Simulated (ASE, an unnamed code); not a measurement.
## ThSiO4 (I4_1/amd) (48 atoms): cost and accuracy of settings

Aim: see how far forces, energy, pressure and gap of ThSiO4 (I4_1/amd) (48 atoms) move when the settings change, and what each change costs. A setting counts as converged where the r.m.s. difference of forces stays under 1 % of the r.m.s. force.

Main program and level: unnamed code; Kohn-Sham DFT, PBE, norm-conserving pseudopotentials, plane waves.

## (1) Set-up

The cell holds 48 atoms: 8 Th, 8 Si and 32 O. Cell: a = 7.148 Å, b = 7.148 Å, c = 12.618 Å, α = 90.0°, β = 90.0°, γ = 90.0°. It derives from ThSiO4 (I4_1/amd), repeated 1×1×2. ThSiO4, space group I4_1/amd, structure from the Crystallography Open Database, 1 x 1 x 2 conventional cells; every coordinate displaced by a Gaussian of 0.02 Å.

What the set-up can't give: Spin–orbit coupling is left out, which matters for the levels of the heavy elements.

## (2) Plane-wave single point

This run is the reference for what follows, at a cutoff of 1142.88 eV.

Input file input.yaml:

```yaml
crystal:
  lattice:
    - [7.148, 0.0, 0.0]
    - [0.0, 7.148, 0.0]
    - [0.0, 0.0, 12.618]
  atoms:
    - { symbol: Th, position: [0.99762, 0.99814, 0.99982] }
    - { symbol: Th, position: [0.50182, 0.50605, 0.24893] }
    - { symbol: Th, position: [0.99349, 0.50262, 0.12433] }
    - { symbol: Th, position: [0.49936, 0.00092, 0.37092] }
    - { symbol: Si, position: [0.99668, 0.9966, 0.25198] }
    - { symbol: Si, position: [0.49858, 0.49919, 0.99888] }
    - { symbol: Si, position: [0.99657, 0.50047, 0.37286] }
    - { symbol: Si, position: [0.50115, 0.00035, 0.12332] }
    - { symbol: O, position: [4.0e-05, 0.16655, 0.17811] }
    - { symbol: O, position: [0.49794, 0.33064, 0.42975] }
    - { symbol: O, position: [0.82688, 0.49668, 0.3034] }
    - { symbol: O, position: [0.66937, 0.00343, 0.05631] }
    - { symbol: O, position: [0.49854, 0.17056, 0.19495] }
    - { symbol: O, position: [0.00096, 0.33411, 0.44507] }
    - { symbol: O, position: [0.67188, 0.49958, 0.0689] }
    - { symbol: O, position: [0.82642, 0.00371, 0.32375] }
    - { symbol: O, position: [0.16532, 0.00245, 0.32357] }
    - { symbol: O, position: [0.33189, 0.4985, 0.07154] }
    - { symbol: O, position: [0.33039, 0.99896, 0.0521] }
    - { symbol: O, position: [0.16722, 0.49945, 0.30327] }
    - { symbol: O, position: [0.50219, 0.67579, 0.42854] }
    - { symbol: O, position: [0.00279, 0.83309, 0.17859] }
    - { symbol: O, position: [0.00257, 0.66829, 0.4461] }
    - { symbol: O, position: [0.49979, 0.83087, 0.19344] }
    - { symbol: Th, position: [0.99986, 0.9976, 0.50288] }
    - { symbol: Th, position: [0.50205, 0.49634, 0.7506] }
    - { symbol: Th, position: [0.99631, 0.49968, 0.62353] }
    - { symbol: Th, position: [0.49819, 0.0006, 0.8772] }
    - { symbol: Si, position: [0.00102, 0.99821, 0.75111] }
    - { symbol: Si, position: [0.50037, 0.49822, 0.50032] }
    - { symbol: Si, position: [0.00086, 0.50065, 0.87543] }
    - { symbol: Si, position: [0.49944, 0.99557, 0.62559] }
    - { symbol: O, position: [0.00135, 0.17094, 0.68057] }
    - { symbol: O, position: [0.49915, 0.33095, 0.92804] }
    - { symbol: O, position: [0.8312, 0.50127, 0.80212] }
    - { symbol: O, position: [0.67017, 0.99708, 0.55217] }
    - { symbol: O, position: [0.4991, 0.1678, 0.69657] }
    - { symbol: O, position: [0.99477, 0.33116, 0.94721] }
    - { symbol: O, position: [0.67042, 0.50296, 0.57336] }
    - { symbol: O, position: [0.83165, 4.0e-05, 0.82443] }
    - { symbol: O, position: [0.16626, 0.99966, 0.82303] }
    - { symbol: O, position: [0.3342, 0.50094, 0.57388] }
    - { symbol: O, position: [0.32631, 0.99499, 0.5534] }
    - { symbol: O, position: [0.1711, 0.49787, 0.80063] }
    - { symbol: O, position: [0.50047, 0.67184, 0.92897] }
    - { symbol: O, position: [0.99642, 0.832, 0.6752] }
    - { symbol: O, position: [0.9989, 0.66569, 0.9461] }
    - { symbol: O, position: [0.50195, 0.8273, 0.69637] }
kpoints:
  mp_grid: { grid: [2, 2, 1] }
hamiltonian:
  xc: pbe
  pseudopotentials: { kind: nc, accuracy: standard }
scf:
  occupations: { method: fixed }
output:
  forces: true
  stress: true
  populations: true
  dos:
    method: { smearing: { sigma: 0.1 } }
    de: 0.1
    projected: { site_lists: { O: [O], Si: [Si], Th: [Th] } }
  eigenvalues: true
  write_density: true
  write_potential: true
  volumetric_format: npy
```

Launch:

```
$ dft run input.yaml --threads 4 --pin off --max-ram 15872MiB --backend cpu --events-out ev --progress --plain --runs-dir out
```

Numbers of over 12 decimals in the logs are rounded to 6 here.

The program printed:

```text
Th: projections on atomic orbitals take those of the free atom [Xe 4f14] 5d10 5f0 6s2 6p6 6d2 7s2, of charge +0.00 (hamiltonian.pseudopotentials.projection_atoms)
Engine: dft, x86_64-unknown-linux-gnu
Pseudopotentials: kind: nc
Pseudopotential: Th, nc, valence charge 22, recommended cutoff 950 eV (normal), Th.nc.paw
Pseudopotential: Si, nc, valence charge 4, recommended cutoff 489.804952 eV (normal), Si.nc.paw (PseudoDojo's, or run here from an input of PseudoDojo's; its table is named by hamiltonian.pseudopotentials.accuracy)
Pseudopotential: O, nc, valence charge 6, recommended cutoff 1142.878222 eV (normal), O.nc.paw (PseudoDojo's, or run here from an input of PseudoDojo's; its table is named by hamiltonian.pseudopotentials.accuracy)
[... 5 lines on functional and potentials left out ...]
Crystal: 48 atoms, lattice volume = 644.703 Å³
Basis set: ecut = 1142.878222 eV, 56565 PW (Γ), exchange–correlation on 160×160×288 points (8 copies of the dense FFT grid, shifted against one another)
Bands: 248, of which v1, the nominal top of the filled ones, is band 200 counted from 1 (199 counted from 0)
Symmetry: 1 space group operations
Space group: P1 (ITA 1), of the structure as read, at distance tolerance 8.6e-5 Å
k-points: 4
[... 3 lines on functional and potentials left out ...]
Initial density: superposition of atomic densities (chi_scale 0.1, normalization cell, long waves kept (reshape's long-wave potential 0.05 eV rms))
Initial wavefunctions: pseudopotential atomic-orbital guess
Functional: x = pbe(κ = 0.804, μ = 0.219515), c = pbe(β = 0.066725)
SCF iter   1: F=—  HF=-53189.463951 eV  |F-HF|=—  |Δ(HF+E_count)|=         —  Δρ=1.11e-1  dr2=1.44e2  ethr=3.10e-3  ⟨swp⟩=5.0  Hψ=3862  notcnv=0  defer=126
preconditioner: auto → Resta (q_TF=auto, 2.520 Å⁻¹)  ε∞=8.2  [insulator: Δε(μ)=0.593 eV  Ē_g=9.476 eV  n_scr=170 (ndim 8)  ℏωp=25.5 eV  f_vac=0.000  ε∞_Penn≈8.2]
SCF iter   2: F=—  HF=-53164.753473 eV  |F-HF|=—  |Δ(HF+E_count)|=    2.47e1  Δρ=5.66e-2  dr2=2.16e1  ethr=3.10e-3  ⟨swp⟩=6.0  Hψ=2106  notcnv=0  defer=156
SCF iter   3: F=—  HF=-53159.509588 eV  |F-HF|=—  |Δ(HF+E_count)|=    5.24e0  Δρ=2.57e-2  dr2=4.76e0  ethr=3.10e-3  ⟨swp⟩=2.8  Hψ=1480  notcnv=0  defer=175
SCF iter   4: F=—  HF=-53158.778596 eV  |F-HF|=—  |Δ(HF+E_count)|=   7.31e-1  Δρ=1.05e-2  dr2=1.03e0  ethr=1.19e-3  ⟨swp⟩=3.0  Hψ=1220  notcnv=0  defer=172
SCF iter   5: F=—  HF=-53158.767616 eV  |F-HF|=—  |Δ(HF+E_count)|=   1.10e-2  Δρ=2.74e-3  dr2=4.63e-2  ethr=2.57e-4  ⟨swp⟩=4.0  Hψ=1239  notcnv=0  defer=183
SCF iter   6: F=—  HF=-53158.807675 eV  |F-HF|=—  |Δ(HF+E_count)|=   4.01e-2  Δρ=1.19e-3  dr2=6.32e-3  ethr=1.16e-5  ⟨swp⟩=3.8  Hψ=1741  notcnv=0  defer=184
SCF iter   7: F=—  HF=-53158.808923 eV  |F-HF|=—  |Δ(HF+E_count)|=   1.25e-3  Δρ=5.23e-4  dr2=1.56e-3  ethr=1.58e-6  ⟨swp⟩=4.0  Hψ=1567  notcnv=0  defer=184
SCF iter   8: F=—  HF=-53158.809182 eV  |F-HF|=—  |Δ(HF+E_count)|=   2.59e-4  Δρ=1.75e-4  dr2=2.84e-4  ethr=3.91e-7  ⟨swp⟩=2.0  Hψ=1449  notcnv=0  defer=184
SCF iter   9: F=—  HF=-53158.809239 eV  |F-HF|=—  |Δ(HF+E_count)|=   5.69e-5  Δρ=4.27e-5  dr2=7.27e-6  ethr=7.09e-8  ⟨swp⟩=2.5  Hψ=1486  notcnv=0  defer=183
SCF iter  10: F=—  HF=-53158.809871 eV  |F-HF|=—  |Δ(HF+E_count)|=   6.32e-4  Δρ=2.47e-5  dr2=2.97e-6  ethr=1.82e-9  ⟨swp⟩=3.8  Hψ=1759  notcnv=0  defer=182
SCF iter  11: F=—  HF=-53158.809871 eV  |F-HF|=—  |Δ(HF+E_count)|=   4.54e-7  Δρ=1.09e-5  dr2=5.88e-7  ethr=7.42e-10  ⟨swp⟩=2.0  Hψ=1449  notcnv=0  defer=182
SCF iter  12: F=-53158.809872 eV  HF=-53158.809872 eV  |F-HF|=1.63e-8  |Δ(HF+E_count)|=   7.31e-8  Δρ=1.91e-6  dr2=2.81e-8  ethr=2.50e-11  ⟨swp⟩=31.0  Hψ=14622  notcnv=0
SCF 1 converged in 12 iterations: F = -53158.809872 eV  dr2 = 2.81e-8
SCF converged after 12 iterations
Free energy (F): -53158.809872 eV
Harris-Foulkes:  -53158.809872 eV  (|F-HF|=1.63e-8)
Internal energy: -53158.809872 eV  (E = F + TS)
E sigma→0 (E₀):  -53158.809872 eV
Fermi energy:    9.250088 eV
--- Per-component energies (eV) ---
  E_band       = -5839.618506
  E_kinetic    = 23637.235949
  E_local      = -42465.104411  (includes V_loc(G=0)·N_el)
  E_nonlocal   = -5269.511880
  E_hartree    = 13444.860505
  E_xc         = -7993.535491
  E_vxc        = -8631.958864  (∫ρ·V_xc dr)
  E_ewald      = -34512.754543
  E_smearing   = -0.000000  (= −TS)
  E_closure    = 0.000000  (closes the sum)
  Σ components = -53158.809872   (vs F -53158.809872, Δ=0.00e0)
--- Forces (eV/Å), atoms counted from 1 ---
  atom   1  Th     0.13088014     0.49246917     0.24122854
  atom   2  Th    -0.61532613    -0.43130092     0.16933059
  atom   3  Th     0.53911798    -0.67083179     0.03443616
  atom   4  Th    -0.14984169     0.14468006     0.80538095
  atom   5  Si    -0.30958470     1.91406330     0.13678225
  atom   6  Si     0.41535185     0.83998190     0.40265068
  atom   7  Si     0.64847610     0.48967908     0.86968852
  atom   8  Si    -2.15135743     0.89753356     1.10764618
  atom   9  O     -0.12592890     5.23405168    -4.83856158
  atom  10  O      0.07025012    -6.15464959    -5.85507314
  atom  11  O     -6.39924236     0.19613072    -5.76541098
  atom  12  O      7.74450755    -0.02150007    -6.80884429
  atom  13  O     -0.11148339     5.49841390     5.23437133
  atom  14  O     -0.09564082    -6.48411790     5.91946458
[...]
atom  47  O      0.08409870     7.40890612     6.34731460
  atom  48  O      0.01242110    -6.01789644     5.73783246
  max |Σ_I F_I| component: 4.02e-5 eV/Å
--- Stress (GPa, compression-positive) ---
       17.409898       0.040124      -0.359698
        0.040124      18.046586       0.889747
       -0.359698       0.889747      18.956311
  P = ⅓ Tr σ = 18.1376 GPa (181.376 kbar)
--- Band table (eV) ---
  k-point 0: bands = ["-72.9353", "-72.9327", "-72.9274", "-72.9264", [... 232 levels ...], "14.1006", "14.1044", "14.1202", "14.1261", "14.1393", "14.1436", "14.1725", "14.1867", "14.1878", "14.2021", "14.2103", "14.2651"]
[...]
--- Löwdin populations: 48 sites ---
  site symbol       q [e]
     0     Th     20.6075
     1     Th     20.6045
     2     Th     20.6104
[...]
47      O      6.7327
  spilling = 0.005705 (of n_electrons = 400.000000)
```

The job ended after 4 min (4 threads of AMD EPYC 7571, shared host; peak memory 11 GiB).

The column dr2 measures how far the density is from self-consistency, as an energy; F and HF (Harris–Foulkes) agree once it is small.

Read from the output:

```
free energy                                      : -53158.8099 eV
free energy per atom                             : -1107.4752 eV/atom
SCF cycles                                       : 12
pressure                                         : 18.14 GPa
r.m.s. force component                           : 3.708 eV/Å
longest force                                    : 10.31 eV/Å
Fermi energy                                     : 9.25 eV
gap (highest filled to lowest empty level) : 3.842 eV
spilling of the projection                       : 0.005705
```

The r.m.s. force component of 3.7 eV/Å and the pressure of 18 GPa set the scale for the differences below.

## (3) Cutoff 685 eV

A lower cutoff means fewer plane waves; the question is what that does to the forces. It goes from 1142.88 to 685 eV.

input.yaml, the sections that differ from step 2:

```yaml
output:
  forces: true
  stress: true
  eigenvalues: true
basis:
  ecutwfc: "685 eV"
# crystal, kpoints, hamiltonian, scf: as in step 2
```

The program printed:

```text
Warning: basis.ecutwfc = 685 eV is below the records' recommended 1142.878222 eV, and the density's cutoff is lower with it unless basis.ecutrho_ratio is high enough to keep the records' density cutoff: compare with a run at a higher cutoff
[...]
Crystal: 48 atoms, lattice volume = 644.703 Å³
Basis set: ecut = 685 eV, 26249 PW (Γ), exchange–correlation on 128×128×216 points (8 copies of the dense FFT grid, shifted against one another)
Bands: 248, of which v1, the nominal top of the filled ones, is band 200 counted from 1 (199 counted from 0)
Symmetry: 1 space group operations
[...]
k-points: 4
[...]
SCF iter   1: F=—  HF=-53168.240375 eV  |F-HF|=—  |Δ(HF+E_count)|=         —  Δρ=1.13e-1  dr2=1.39e2  ethr=3.10e-3  ⟨swp⟩=4.0  Hψ=3729  notcnv=0  defer=148
[...]
SCF iter   3: F=—  HF=-53139.813156 eV  |F-HF|=—  |Δ(HF+E_count)|=    5.04e0  Δρ=2.57e-2  dr2=4.63e0  ethr=3.10e-3  ⟨swp⟩=2.0  Hψ=1452  notcnv=0  defer=109
automatic band count: iteration 3 solves 232 bands in place of 248: the levels show a gap, and the empty bands left out lie too high to hold charge; the band table lists the bands solved (type scf.n_extra_bands for more)
SCF iter   4: F=—  HF=-53139.061845 eV  |F-HF|=—  |Δ(HF+E_count)|=   7.51e-1  Δρ=9.72e-3  dr2=9.19e-1  ethr=1.16e-3  ⟨swp⟩=4.2  Hψ=1135  notcnv=0  defer=116
SCF iter   5: F=—  HF=-53139.039122 eV  |F-HF|=—  |Δ(HF+E_count)|=   2.27e-2  Δρ=2.51e-3  dr2=4.13e-2  ethr=2.30e-4  ⟨swp⟩=4.5  Hψ=1370  notcnv=0  defer=120
[...]
SCF iter  11: F=—  HF=-53139.078022 eV  |F-HF|=—  |Δ(HF+E_count)|=   1.11e-7  Δρ=9.77e-6  dr2=4.28e-7  ethr=6.34e-10  ⟨swp⟩=2.0  Hψ=1449  notcnv=0  defer=117
SCF iter  12: F=-53139.078022 eV  HF=-53139.078022 eV  |F-HF|=1.30e-8  |Δ(HF+E_count)|=   5.47e-8  Δρ=2.90e-6  dr2=4.31e-8  ethr=2.50e-11  ⟨swp⟩=21.0  Hψ=6052  notcnv=0
SCF 1 converged in 12 iterations: F = -53139.078022 eV  dr2 = 4.31e-8
SCF converged after 12 iterations
Free energy (F): -53139.078022 eV
[...]
Internal energy: -53139.078022 eV  (E = F + TS)
E sigma→0 (E₀):  -53139.078022 eV
Fermi energy:    9.257476 eV
[...]
Σ components = -53139.078022   (vs F -53139.078022, Δ=0.00e0)
--- Forces (eV/Å), atoms counted from 1 ---
  atom   1  Th     0.13284949     0.48939331     0.25788742
  atom   2  Th    -0.59835431    -0.42668690     0.19344904
  atom   3  Th     0.52657827    -0.66965725     0.04916029
  atom   4  Th    -0.14443416     0.13536683     0.85663680
[...]
atom  48  O      0.01129443    -6.08166891     5.79809121
  max |Σ_I F_I| component: 5.10e-5 eV/Å
--- Stress (GPa, compression-positive) ---
       18.067854       0.039096      -0.372484
        0.039096      18.737686       0.894199
       -0.372484       0.894199      19.777797
  P = ⅓ Tr σ = 18.8611 GPa (188.611 kbar)
--- Band table (eV) ---
[...]
```

The job ended after 66 s (4 threads; peak memory 5.2 GiB; 4.2 min of CPU time).

The program notes that the cutoff lies under the one recommended for these potentials.

Forces differ from the reference by 41 meV/Å r.m.s., 1.1 % of their size, over a tolerance of 1 %; the energy by +411 meV/atom, the pressure by +0.72 GPa and the gap by +0.12 eV.

## (4) Cutoff 913 eV

The basis is cut, and this run measures the price in accuracy. It goes from 1142.88 to 913 eV.

Edit input.yaml of step 3 so:

```diff
@@ -19,2 +19,2 @@
 basis:
-  ecutwfc: "685 eV"
+  ecutwfc: "913 eV"
```

The program printed:

```text
[...]
Crystal: 48 atoms, lattice volume = 644.703 Å³
Basis set: ecut = 913 eV, 40427 PW (Γ), exchange–correlation on 144×144×250 points (8 copies of the dense FFT grid, shifted against one another)
Bands: 248, of which v1, the nominal top of the filled ones, is band 200 counted from 1 (199 counted from 0)
Symmetry: 1 space group operations
[...]
k-points: 4
[...]
SCF iter   1: F=—  HF=-53188.526307 eV  |F-HF|=—  |Δ(HF+E_count)|=         —  Δρ=1.11e-1  dr2=1.44e2  ethr=3.10e-3  ⟨swp⟩=5.0  Hψ=3812  notcnv=0  defer=131
[...]
SCF iter   5: F=—  HF=-53157.857210 eV  |F-HF|=—  |Δ(HF+E_count)|=   3.17e-2  Δρ=2.70e-3  dr2=4.66e-2  ethr=2.66e-4  ⟨swp⟩=4.8  Hψ=1346  notcnv=0  defer=116
[...]
SCF iter  11: F=—  HF=-53157.898361 eV  |F-HF|=—  |Δ(HF+E_count)|=   2.99e-7  Δρ=1.06e-5  dr2=5.49e-7  ethr=4.95e-10  ⟨swp⟩=2.2  Hψ=1450  notcnv=0  defer=109
SCF iter  12: F=-53157.898361 eV  HF=-53157.898361 eV  |F-HF|=2.32e-9  |Δ(HF+E_count)|=   4.21e-8  Δρ=2.37e-6  dr2=4.50e-8  ethr=2.50e-11  ⟨swp⟩=18.8  Hψ=6384  notcnv=0
SCF 1 converged in 12 iterations: F = -53157.898361 eV  dr2 = 4.50e-8
SCF converged after 12 iterations
Free energy (F): -53157.898361 eV
[...]
Internal energy: -53157.898361 eV  (E = F + TS)
E sigma→0 (E₀):  -53157.898361 eV
Fermi energy:    9.249625 eV
[...]
Σ components = -53157.898361   (vs F -53157.898361, Δ=0.00e0)
--- Forces (eV/Å), atoms counted from 1 ---
  atom   1  Th     0.13062142     0.49241946     0.24089762
  atom   2  Th    -0.61471353    -0.43070210     0.16938408
  atom   3  Th     0.53814197    -0.67036256     0.03425638
  atom   4  Th    -0.14946827     0.14438012     0.80512859
[...]
atom  48  O      0.01237175    -6.01668932     5.74058766
  max |Σ_I F_I| component: 3.96e-5 eV/Å
--- Stress (GPa, compression-positive) ---
       17.386558       0.040498      -0.360651
        0.040498      18.025258       0.892026
       -0.360651       0.892026      18.946706
  P = ⅓ Tr σ = 18.1195 GPa (181.195 kbar)
--- Band table (eV) ---
[...]
```

The job ended after 1.8 min (4 threads; peak memory 7.7 GiB).

Forces differ from the reference by 1.1 meV/Å r.m.s., 0.031 % of their size, well within a tolerance of 1 %; the energy by +19 meV/atom.

## (5) Dispersion D3(BJ)

Semilocal functionals miss long-range dispersion, so a term for it is added. Such a term doesn't depend on the density, so the levels stay.

This step: Kohn-Sham DFT, PBE+D3(BJ), norm-conserving pseudopotentials, plane waves (unnamed code).

Edit input.yaml of step 4 so:

```diff
@@ -12,2 +12,3 @@
   pseudopotentials: { kind: nc, accuracy: standard }
+  dispersion: d3bj
 scf:
@@ -18,3 +19 @@
   eigenvalues: true
-basis:
-  ecutwfc: "913 eV"
```

The program printed:

```text
[...]
Crystal: 48 atoms, lattice volume = 644.703 Å³
Basis set: ecut = 1142.878222 eV, 56565 PW (Γ), exchange–correlation on 160×160×288 points (8 copies of the dense FFT grid, shifted against one another)
Bands: 248, of which v1, the nominal top of the filled ones, is band 200 counted from 1 (199 counted from 0)
Symmetry: 1 space group operations
[...]
k-points: 4
[...]
SCF iter   1: F=—  HF=-53199.377796 eV  |F-HF|=—  |Δ(HF+E_count)|=         —  Δρ=1.11e-1  dr2=1.44e2  ethr=3.10e-3  ⟨swp⟩=5.0  Hψ=3862  notcnv=0  defer=126
[...]
SCF iter   5: F=—  HF=-53168.680845 eV  |F-HF|=—  |Δ(HF+E_count)|=   2.45e-2  Δρ=2.76e-3  dr2=4.65e-2  ethr=2.66e-4  ⟨swp⟩=5.2  Hψ=1259  notcnv=0  defer=119
[...]
SCF iter  11: F=—  HF=-53168.723716 eV  |F-HF|=—  |Δ(HF+E_count)|=   3.67e-7  Δρ=1.29e-5  dr2=8.18e-7  ethr=7.79e-10  ⟨swp⟩=2.2  Hψ=1491  notcnv=0  defer=118
SCF iter  12: F=-53168.723716 eV  HF=-53168.723716 eV  |F-HF|=5.31e-10  |Δ(HF+E_count)|=   1.19e-7  Δρ=2.96e-6  dr2=8.43e-8  ethr=2.50e-11  ⟨swp⟩=22.2  Hψ=7672  notcnv=0
SCF 1 converged in 12 iterations: F = -53168.723716 eV  dr2 = 8.43e-8
SCF converged after 12 iterations
Free energy (F): -53168.723716 eV
[...]
Internal energy: -53168.723716 eV  (E = F + TS)
E sigma→0 (E₀):  -53168.723716 eV
Fermi energy:    9.250094 eV
[...]
Σ components = -53168.723716   (vs F -53168.723716, Δ=0.00e0)
--- Forces (eV/Å), atoms counted from 1 ---
  atom   1  Th     0.13082085     0.49279865     0.24128981
  atom   2  Th    -0.61555749    -0.43114523     0.16883185
  atom   3  Th     0.53887854    -0.67151309     0.03376209
  atom   4  Th    -0.15000678     0.14465344     0.80466382
[...]
atom  48  O      0.01278479    -6.02065638     5.73112073
  max |Σ_I F_I| component: 3.96e-5 eV/Å
--- Stress (GPa, compression-positive) ---
       14.752916       0.040202      -0.359579
        0.040202      15.388632       0.889872
       -0.359579       0.889872      16.470564
  P = ⅓ Tr σ = 15.5374 GPa (155.374 kbar)
--- Band table (eV) ---
[...]
```

The job ended after 2.6 min (4 threads; peak memory 11 GiB).

Forces differ from the reference by 3.6 meV/Å r.m.s., 0.097 % of their size; the pressure by -2.6 GPa.

[end of part 1 of 3]

[Logs are printed without paths, hosts, clocks, repeated set-up lines and the standing remarks that a program may print on its own settings, such as how far it seeks lower states.]

[Hosts, paths, dates, database ids (printed as entryN), source tags and the programs' standing remarks are cut or masked in the printed files.]
